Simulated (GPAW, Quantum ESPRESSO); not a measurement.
# O K-edge XANES of KClO3 (R3m), part 2 of 6

Aim: the O K edge of KClO3 (R3m) by two routes, a Lanczos recursion (XSpectra) and a sum over empty bands (GPAW), to see which features are robust.

Quantum ESPRESSO 7.5 and GPAW 26.7.0; core-hole supercells, plane-wave PAW LDA.

So far. Step 2 (The field without a hole (Quantum ESPRESSO)): The mesh shows a gap of 5.08 eV, so the hole is first treated in a charged cell, without the excited electron. Step 3 (Spectrum without a core hole, O atom 3 (Quantum …): Main maxima below 24 eV (height): 1.6 eV (2.79), 3.7 eV (1.03), 5.1 eV (1.37), 7.5 eV (0.87), 9.8 eV (1.17) and 21.1 eV (0.90). A K edge sees empty p states on the absorber.

## Step 6: The atom with a core hole (Quantum ESPRESSO)

Level of this step: all-electron atom with a core hole and its PAW potential, LDA, scalar-relativistic (Quantum ESPRESSO).

The frozen core must hold the hole, so the absorber gets a data set of its own.

O.lda-n-kjpaw-1sch.ld1.in

```
&input
   title='O', zed=8., rel=1, iswitch=3, dft='PZ',
   config='1s1 2s2 2p5'
/
&inputp
   file_pseudopw='O.lda-n-kjpaw-1sch.UPF', author='',
   lpaw=.true.,
   pseudotype=3,
   lloc=-1,
   rcloc=1.1,
   which_augfun='PSQ',
   rmatch_augfun_nc=.true.,
   nlcc=.true.,
   new_core_ps=.true.,
   rcore=0.7,
   tm=.true.,
   zval=7,
   lgipaw_reconstruction=.true., use_paw_as_gipaw=.true.
/
4
2S  1  0  2.00  0.00  1.00  1.30  0.0
2S  1  0  0.00  1.00  1.00  1.30  0.0
2P  2  1  5.00  0.00  0.90  1.35  0.0
2P  2  1  0.00  0.05  0.90  1.35  0.0
```

The run is started by

```bash
ld1.x < O.lda-n-kjpaw-1sch.ld1.in > O.lda-n-kjpaw-1sch.ld1.out
```

The program printed:

```text
     [... banner and references ...]
PAW data will be used for GIPAW calculation
     --------------------------- All-electron run ----------------------------

     O
     scalar relativistic calculation

     atomic number is  8.00
     dft =PZ   lsd =0 sic =0 latt =0  beta=0.20 tr2=1.0E-14
     Exchange-correlation= PZ
                           (   1   1   0   0   0   0   0)
     mesh =1095 r(mesh) =  99.04343 a.u. xmin = -7.00 dx = 0.01250
     1 Ry =  13.60569312 eV, c = 137.03599908

     n l     nl                  e(Ry)          e(Ha)          e(eV)
     1 0     1S 1( 1.00)       -41.9355       -20.9678      -570.5619
     2 0     2S 1( 2.00)        -1.9275        -0.9637       -26.2246
     2 1     2P 1( 5.00)        -0.8665        -0.4332       -11.7888

     final scf error:  4.0E-15 reached in  24 iterations

     Etot =    -110.050736 Ry,     -55.025368 Ha,   -1497.316544 eV

     Ekin =     109.503055 Ry,      54.751527 Ha,    1489.864957 eV
     Encl =    -270.735536 Ry,    -135.367768 Ha,   -3683.544616 eV
     Eh   =      63.959833 Ry,      31.979916 Ha,     870.217855 eV
     Exc  =     -12.778088 Ry,      -6.389044 Ha,    -173.854739 eV

     normalization and overlap integrals

     s(1S/1S) =  1.000000  <r> =   0.1934  <r2> =    0.0503  r(max) =   0.1266
     s(1S/2S) = -0.000240
     s(2S/2S) =  1.000000  <r> =   1.0741  <r2> =    1.4086  r(max) =   0.8151
     s(2P/2P) =  1.000000  <r> =   1.0981  <r2> =    1.6070  r(max) =   0.7104

     ------------------------ End of All-electron run ------------------------

     --------------------- Generating PAW atomic setup --------------------

      Generating local potential from pseudized AE potential:
      Matching radius rcloc =   1.1000

[...]
(   1   1   0   0   0   0   0)
     mesh =1095 r(mesh) =  99.04343 a.u. xmin = -7.00 dx = 0.01250
     1 Ry =  13.60569312 eV, c = 137.03599908

     n l     nl                  e(Ry)          e(Ha)          e(eV)
[...]
final scf error:  4.0E-15 reached in  24 iterations

     Etot =    -110.050736 Ry,     -55.025368 Ha,   -1497.316544 eV

     Ekin =     109.503055 Ry,      54.751527 Ha,    1489.864957 eV
     Encl =    -270.735536 Ry,    -135.367768 Ha,   -3683.544616 eV
     Eh   =      63.959833 Ry,      31.979916 Ha,     870.217855 eV
     Exc  =     -12.778088 Ry,      -6.389044 Ha,    -173.854739 eV

     normalization and overlap integrals

     s(1S/1S) =  1.000000  <r> =   0.1934  <r2> =    0.0503  r(max) =   0.1266
     s(1S/2S) = -0.000240
     s(2S/2S) =  1.000000  <r> =   1.0741  <r2> =    1.4086  r(max) =   0.8151
     s(2P/2P) =  1.000000  <r> =   1.0981  <r2> =    1.6070  r(max) =   0.7104

     ------------------------ End of All-electron run ------------------------

     ---------------------- Testing the pseudopotential ----------------------

     O
     scalar relativistic calculation

     atomic number is  8.00   valence charge is  7.00
     dft = SLA  PZ   NOGX NOGC   lsd =0 sic =0 latt =0  beta=0.20 tr2=1.0E-14
     mesh =1095 r(mesh) =  99.04343 xmin = -7.00 dx = 0.01250

     n l     nl             e AE (Ry)        e PS (Ry)    De AE-PS (Ry)
     1 0     2S   1( 2.00)       -1.92747       -1.92748        0.00000
     2 1     2P   1( 5.00)       -0.86646       -0.86647        0.00001

     eps = 5.7E-18  iter =  4

     Etot =    -110.050736 Ry,     -55.025368 Ha,   -1497.316544 eV
     Etotps =   -50.907907 Ry,     -25.453954 Ha,    -692.637362 eV

     Ekin =      48.297585 Ry,      24.148792 Ha,     657.122117 eV
     Encl =    -128.150435 Ry,     -64.075217 Ha,   -1743.575486 eV
     Ehrt =      41.723026 Ry,      20.861513 Ha,     567.670689 eV
     Ecxc =     -12.778083 Ry,      -6.389042 Ha,    -173.854681 eV
     (Ecc =      -0.066544 Ry,      -0.033272 Ha,      -0.905381 eV)

     ---------------------- End of pseudopotential test ----------------------
```

Elapsed: 0.69 s, on 1 MPI rank of Arm Neoverse N1, shared host; peak memory 0.12 GiB.

Removing the core electron and adding it to the valence shell costs the free atom 530.6 eV.

## Step 7: Supercell with FCH, O atom 3 (Quantum ESPRESSO)

The holes are 5.8 Å apart. The excited electron is left out and a uniform background balances the charge.

scf.in

```
&control
   calculation='scf', prefix='x', pseudo_dir='../pp', outdir='tmp', tprnfor=.true.
/
&system
   ibrav=0, nat=10, ntyp=4, nbnd=38
   ecutwfc=50, ecutrho=360
   occupations='fixed'
   tot_charge=1
/
&electrons
   conv_thr=1.0e-07, electron_maxstep=120
   mixing_beta=0.5
/
ATOMIC_SPECIES
K 1.0 K.lda-spn-kjpaw.UPF
Cl 1.0 Cl.lda-nl-kjpaw.UPF
O0 1.0 O.lda-n-kjpaw-1sch.UPF
O 1.0 O.lda-n-kjpaw.UPF
CELL_PARAMETERS angstrom
  -5.82401640 0.00000000 0.00000000
  2.91200820 -5.04374615 0.00000000
  2.91200820 -1.68124872 6.06980680
ATOMIC_POSITIONS crystal
K    0.49073150 0.50926850 0.47219450
K    0.99073150 0.00926850 0.97219450
Cl   0.24456800 0.75543200 0.73370400
Cl   0.74456800 0.25543200 0.23370400
O0   0.41443050 0.00167850 0.82718250
O    0.91443050 0.50167850 0.32718250
O    0.41443050 0.58556950 0.82718250
O    0.91443050 0.08556950 0.32718250
O    0.99832150 0.58556950 0.82718250
O    0.49832150 0.08556950 0.32718250
K_POINTS automatic
4 4 4 0 0 0
```

The run is started by

```bash
OMP_NUM_THREADS=1 mpirun --oversubscribe --bind-to none -np 4 pw.x -nk 4 -in scf.in > scf.out
```

The program printed:

```text
     [... banner and references ...]
[banner, memory and clock lines left out]
using ibrav=0 with symmetry is DISCOURAGED, use correct ibrav instead

     G-vector sticks info

     bravais-lattice index     =            0
     lattice parameter (alat)  =      11.0058  a.u.
     unit-cell volume          =    1203.2262 (a.u.)^3
     number of atoms/cell      =           10
     number of atomic types    =            4
     number of electrons       =        68.00
     number of Kohn-Sham states=           38
     kinetic-energy cutoff     =      50.0000  Ry
     charge density cutoff     =     360.0000  Ry
     scf convergence threshold =      1.0E-07
     mixing beta               =       0.5000
     number of iterations used =            8  plain     mixing
     Exchange-correlation= SLA  PZ   NOGX NOGC
                           (   1   1   0   0   0   0   0)

     celldm(1)=  11.005796  celldm(2)=   0.000000  celldm(3)=   0.000000
     celldm(4)=   0.000000  celldm(5)=   0.000000  celldm(6)=   0.000000

     crystal axes: (cart. coord. in units of alat)
               a(1) = (  -1.000000   0.000000   0.000000 )
               a(2) = (   0.500000  -0.866025   0.000000 )
               a(3) = (   0.500000  -0.288675   1.042203 )

     reciprocal axes: (cart. coord. in units 2 pi/alat)
               b(1) = ( -1.000000 -0.577350  0.319835 )
               b(2) = ( -0.000000 -1.154701 -0.319835 )
               b(3) = (  0.000000  0.000000  0.959506 )

     ../pp/K.lda-spn-kjpaw.UPF
     Pseudo is Projector augmented-wave + core cor, Zval =  9.0
     Shape of augmentation charge: PSQ
     Using radial grid of 1165 points,  6 beta functions with:
                l(1) =   0
[...]
Davidson diagonalization with overlap
     ethr =  1.23E-09,  avg # of iterations =  2.0

     total energy              =    -627.73256923 Ry
     estimated scf accuracy    <       0.00000023 Ry

     iteration # 13     ecut=    50.00 Ry     beta= 0.50
     Davidson diagonalization with overlap
     ethr =  3.42E-10,  avg # of iterations =  5.0

     End of self-consistent calculation

          k = 0.0000 0.0000 0.0000 (  7207 PWs)   bands (ev):

   -25.1956 -24.9289 -24.8242 -21.4113 -20.4679 -18.2143 -16.2332 -16.2258
   -11.3806  -8.9979  -8.9078  -8.8950  -8.6988  -8.5909  -8.5792  -8.2671
    -7.7536  -6.8521  -6.6695  -4.3892  -4.3663  -3.9547  -3.8779  -3.8417
    -2.2950  -0.8554  -0.2586  -0.2563  -0.0898  -0.0563   1.2094   1.2199
     2.0483   2.1864   4.9269   5.9053   6.2086   7.4721

     [... bands of 23 further k-points ...]

     highest occupied, lowest unoccupied level (ev):     2.1864    4.9269

!    total energy              =    -627.73256940 Ry
     total all-electron energy =     -5101.473687 Ry
     estimated scf accuracy    <       0.00000005 Ry

     The total energy is the sum of the following terms:
     one-electron contribution =    -188.76160865 Ry
     hartree contribution      =     124.98640600 Ry
     xc contribution           =     -81.01598931 Ry
     ewald contribution        =    -236.96549209 Ry
     one-center paw contrib.   =    -245.97588535 Ry

     convergence has been achieved in  13 iterations

     Forces acting on atoms (cartesian axes, Ry/au):

     atom    1 type  1   force =    -0.00000000   -0.00497105   -0.01311530
     atom    2 type  1   force =     0.00000000   -0.00100989    0.02115174
     atom    3 type  2   force =     0.00000000    0.32818186   -0.08213222
[...]
atom    9 type  4   force =    -0.05504785   -0.06506071   -0.02109065
     atom   10 type  4   force =     0.00391497    0.00248635   -0.00200993

     Total force =     0.422006     Total SCF correction =     0.000495

     XML data file, charge density, pseudopotentials, collected wavefunctions
```

Elapsed: 1.7 min, on 4 MPI ranks; peak memory 0.28 GiB; 6.8 min of CPU time.

Energy with the hole: -69409.086 eV, cores included.

[end of part 2 of 6]

[Banner, clock and machine lines of the logs are left out without a mark of their own.]

[Logs are printed without paths, hosts, clocks, repeated set-up lines and the standing remarks that a program may print on its own settings, such as how far it seeks lower states.]

[Hosts, paths, dates, database ids (printed as entryN), source tags and the programs' standing remarks are cut or masked in the printed files.]

[Lists of maxima count a maximum above −3 eV only where it reaches 4 % of the highest in the window and stands out from its surroundings by 2 % of it (1.5 % where it reaches 55 %); shoulders and weaker maxima are passed over, and of the rest the first, up to two pre-edge ones and the few strongest are named.]
